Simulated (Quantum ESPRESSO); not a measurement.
# CaF2 (Fluorite): what a setting does to the phonons, part 4 of 4

Wanted: convergence of the phonon frequencies of CaF2 (Fluorite).

Quantum ESPRESSO 7.5; DFT LDA, scalar-relativistic, plane waves, PseudoDojo norm-conserving pseudopotentials.

So far. Step 18 (Linear response at Γ, k mesh 14×14×14): The highest optical mode without the LO-TO term lies at 339.6 cm⁻¹, +0.0 from the run before, and the lowest at 278.8 cm⁻¹. The relaxed cell has a = 5.320 Å (conventional setting).

**19. Ground state, k mesh 16×16×16**

Input file scf.in:

```
 &control
    calculation='scf',
    prefix='x',
    outdir='./tmp',
    pseudo_dir='./pseudo',
    tprnfor=.true.,
    tstress=.true.,
 /
 &system
    ibrav=2,
    celldm(1)=10.054155,
    nat=3,
    ntyp=2,
    ecutwfc=92.0,
    occupations='fixed',
    nbnd=14,
 /
 &electrons
    conv_thr=1.0d-12,
    mixing_beta=0.7,
    electron_maxstep=100,
 /
ATOMIC_SPECIES
 Ca     40.0780  Ca.upf
 F      18.9984  F.upf
ATOMIC_POSITIONS crystal
 Ca     0.000000000   0.000000000   0.000000000
 F      0.750000000   0.750000000   0.750000000
 F      0.250000000   0.250000000   0.250000000
K_POINTS automatic
 16 16 16 0 0 0
```

Launch:

```console
$ OMP_NUM_THREADS=1 mpirun -n 4 pw.x -nk 4 -in scf.in > scf.out
```

The program printed:

```text
[banners, grids, parts of the stress and lines that vanish by symmetry left out]
[banner, memory and clock lines left out]
Program PWSCF v.7.5

[...]
kinetic-energy cutoff     =      92.0000  Ry
     charge density cutoff     =     368.0000  Ry
     scf convergence threshold =      1.0E-12
[...]
Exchange-correlation= SLA  PW   NOGX NOGC
                           (   1   4   0   0   0   0   0)
[...]
48 Sym. Ops., with inversion, found
[...]
number of k points=   145
[...]
c_bands:  1 eigenvalues not converged
     c_bands:  1 eigenvalues not converged
     c_bands:  1 eigenvalues not converged
     c_bands:  1 eigenvalues not converged
[...]
c_bands:  1 eigenvalues not converged
     c_bands:  1 eigenvalues not converged
[...]
c_bands:  1 eigenvalues not converged
[...]
End of self-consistent calculation
[...]
highest occupied, lowest unoccupied level (ev):     3.7680   11.1949
!    total energy              =    -176.20588967 Ry
[...]
convergence has been achieved in  14 iterations
[...]
atom    1 type  1   force =     0.00000000    0.00000000    0.00000000
     atom    2 type  2   force =     0.00000000    0.00000000    0.00000000
     atom    3 type  2   force =    -0.00000000    0.00000000   -0.00000000
     Total force =     0.000000     Total SCF correction =     0.000000
[...]
total   stress  (Ry/bohr**3)                   (kbar)     P=       -0.09
[...]
XML data file, charge density, pseudopotentials, collected wavefunctions
```

Wall time 62 s (4 MPI ranks of Arm Neoverse V1, shared host); 4.2 min of CPU time.

**20. Linear response at Γ, k mesh 16×16×16**

It starts from a fresh copy of the ground state of step 19.

Input file ph.in:

```
phonons
 &inputph
    prefix='x',
    outdir='./tmp',
    fildyn='s.dyn',
    tr2_ph=1.0d-18,
    epsil=.true.,
 /
0.000000000000 0.000000000000 0.000000000000
```

Launch:

```console
$ OMP_NUM_THREADS=1 mpirun -n 4 ph.x -nk 4 -in ph.in > ph.out
```

The program printed:

```text
[banners, grids, parts of the stress and lines that vanish by symmetry left out]
[banner, memory and clock lines left out]
Program PHONON v.7.5

[...]
Exchange-correlation= PW
                           (   1   4   0   0   0   0   0)
[...]
kinetic-energy cut-off    =      92.0000  Ry
     charge density cut-off    =     368.0000  Ry
     convergence threshold     =      1.0E-18
[...]
Exchange-correlation= PW
                           (   1   4   0   0   0   0   0)
[...]
q = (   0.0000000   0.0000000   0.0000000 )
     49 Sym.Ops. (with q -> -q+G )
     G cutoff =  942.2784  (  30395 G-vectors)     FFT grid: ( 45, 45, 45)
     number of k points=   145
[...]
Mode symmetry, O_h (m-3m)  point group:
[...]
Dielectric constant
[...]
End of electric fields calculation
          Dielectric constant in cartesian axis
          (       2.364823474       0.000000000      -0.000000000 )
[...]
Effective charges Sum: Mean:       -0.00002
[...]
Effective charges (d Force / dE) in cartesian axis with asr applied:
           atom    1  Ca    Mean Z*:        2.38215
[...]
atom    2  F     Mean Z*:       -1.19108
[...]
atom    3  F     Mean Z*:       -1.19108
[...]
q = (    0.000000000   0.000000000   0.000000000 )
[...]
freq (    1) =      -0.073934 [THz] =      -2.466164 [cm-1]
     freq (    2) =      -0.073934 [THz] =      -2.466164 [cm-1]
     freq (    3) =      -0.073934 [THz] =      -2.466164 [cm-1]
     freq (    4) =       8.358789 [THz] =     278.819192 [cm-1]
     freq (    5) =       8.358789 [THz] =     278.819192 [cm-1]
     freq (    6) =       8.358789 [THz] =     278.819192 [cm-1]
     freq (    7) =      10.180227 [THz] =     339.575820 [cm-1]
     freq (    8) =      10.180227 [THz] =     339.575820 [cm-1]
     freq (    9) =      10.180227 [THz] =     339.575820 [cm-1]
[...]
Mode symmetry, O_h (m-3m)  point group:
     freq (   1-   3) =         -2.5  [cm-1]   --> T_1u G_15  G_4- I
     freq (   4-   6) =        278.8  [cm-1]   --> T_1u G_15  G_4- I
     freq (   7-   9) =        339.6  [cm-1]   --> T_2g G_25' G_5+ R
```

It took 20 min on 4 MPI ranks; 81 min of CPU time.

The highest optical mode without the LO-TO term lies at 339.6 cm⁻¹, +0.0 from the run before, and the lowest at 278.8 cm⁻¹.

**21. The series together: k divisions**

No sum rule. Series, by row:

```csv
k divisions (longest),mode 1 (cm⁻¹),mode 2 (cm⁻¹),mode 3 (cm⁻¹),mode 4 (cm⁻¹),mode 5 (cm⁻¹),mode 6 (cm⁻¹),mode 7 (cm⁻¹),mode 8 (cm⁻¹),mode 9 (cm⁻¹),mean ε∞,pressure (GPa),CPU time (s)
4,-2.6,-2.6,-2.6,278.8,278.8,278.8,339.6,339.6,339.6,2.364,-0.01,333.2
6,-2.63,-2.63,-2.63,278.8,278.8,278.8,339.6,339.6,339.6,2.364,-0.01,616.8
8,-2.66,-2.66,-2.66,278.8,278.8,278.8,339.6,339.6,339.6,2.365,-0.01,1141
10,-1.08,-1.08,-1.08,278.8,278.8,278.8,339.6,339.6,339.6,2.365,-0.01,1730
12,-2.72,-2.72,-2.72,278.8,278.8,278.8,339.6,339.6,339.6,2.365,-0.01,2599
14,-2.73,-2.73,-2.73,278.8,278.8,278.8,339.6,339.6,339.6,2.365,-0.01,3630
16,-2.47,-2.47,-2.47,278.8,278.8,278.8,339.6,339.6,339.6,2.365,-0.01,5139
```

Shifts of the modes along the series. Frequency less that of the tightest run against k divisions:

```
k divisions  optical mode 1 (cm⁻¹)  optical mode 4 (cm⁻¹)
       4.00                  -0.01                  -0.01
       6.00                      0                  -0.01
       8.00                      0                  -0.01
      10.00                   0.01                   0.01
      12.00                      0                  -0.01
      14.00                      0                  -0.01
      16.00                      0                      0
```

The optical modes lie up to 0.0 cm⁻¹ from the reference run of the series, and 0.01 cm⁻¹ in the run next to it. These are the frequencies of ph.x before the sum rule.

**22. What came out**

| Property | Result |
| --- | --- |
| space group after relaxation | Fm-3m |
| volume per atom | 12.6 Å³ |
| gap on the k-mesh | 7.43 eV |
| highest optical zone-centre mode (no LO-TO term) | 339.6 cm⁻¹ |
| lowest optical zone-centre mode | 278.8 cm⁻¹ |
| highest mode moved by the LO-TO term | 488.4 cm⁻¹ |
| mean high-frequency dielectric constant | 2.36 |
| largest Born charge in size (third of the trace) | 2.38 e |
| mean static dielectric constant | 7.25 |
| imaginary optical modes at the zone centre (no q mesh in this session) | none |
| shift between the two tightest values of k divisions | 0.0100 cm⁻¹ |

In words: The step to the tightest k divisions moves no mode (acoustic ones at Γ apart) by more than 0.05 cm⁻¹, and from k divisions 4 on these modes hold within 1 cm⁻¹ of the tightest run. Over the series in k divisions the highest listed mode runs from 339.6 to 339.6 cm⁻¹ and the CPU time spans a factor of 15. At the LDA level the optical modes of CaF2 (Fluorite) at the zone centre (no LO-TO term) run from 279 to 340 cm⁻¹. Along the directions run, the highest mode that the macroscopic field moves lies at 488 cm⁻¹. Lattice motion raises the mean dielectric constant from 2.365 to 7.255. The Born charge of Ca is 2.382 e against a formal charge of +2, somewhat above it. Of the 6 optical modes, 3 are infrared active alone and 3 are Raman active alone; inversion symmetry keeps the two sets apart. These are harmonic frequencies at zero temperature: anharmonic shifts and linewidths and thermal expansion are left out.

Comparison with the measured values:

| quantity | measured | LDA PseudoDojo norm-conserving, Quantum ESPRESSO |
| --- | --- | --- |
| static dielectric constant (mean of the tensor) | 6.505 | 7.25 (+11.5 %) |

Measured values from arxiv:1209.0110 (2012).

Verdict: The static dielectric constant is off by +11.5 %: fair agreement. The grades are ours: good and fair within 10 and 25 % for the static dielectric constant. For static dielectric constant the calculation has a static lattice, without zero-point motion or thermal expansion (measured at up to 81 K).

[Host names and launcher messages were left out of these logs when they were recorded.]

[Logs are printed without paths, hosts, clocks, repeated set-up lines and the standing remarks that a program may print on its own settings, such as how far it seeks lower states.]

[Hosts, paths, dates, database ids (printed as entryN), source tags and the programs' standing remarks are cut or masked in the printed files.]
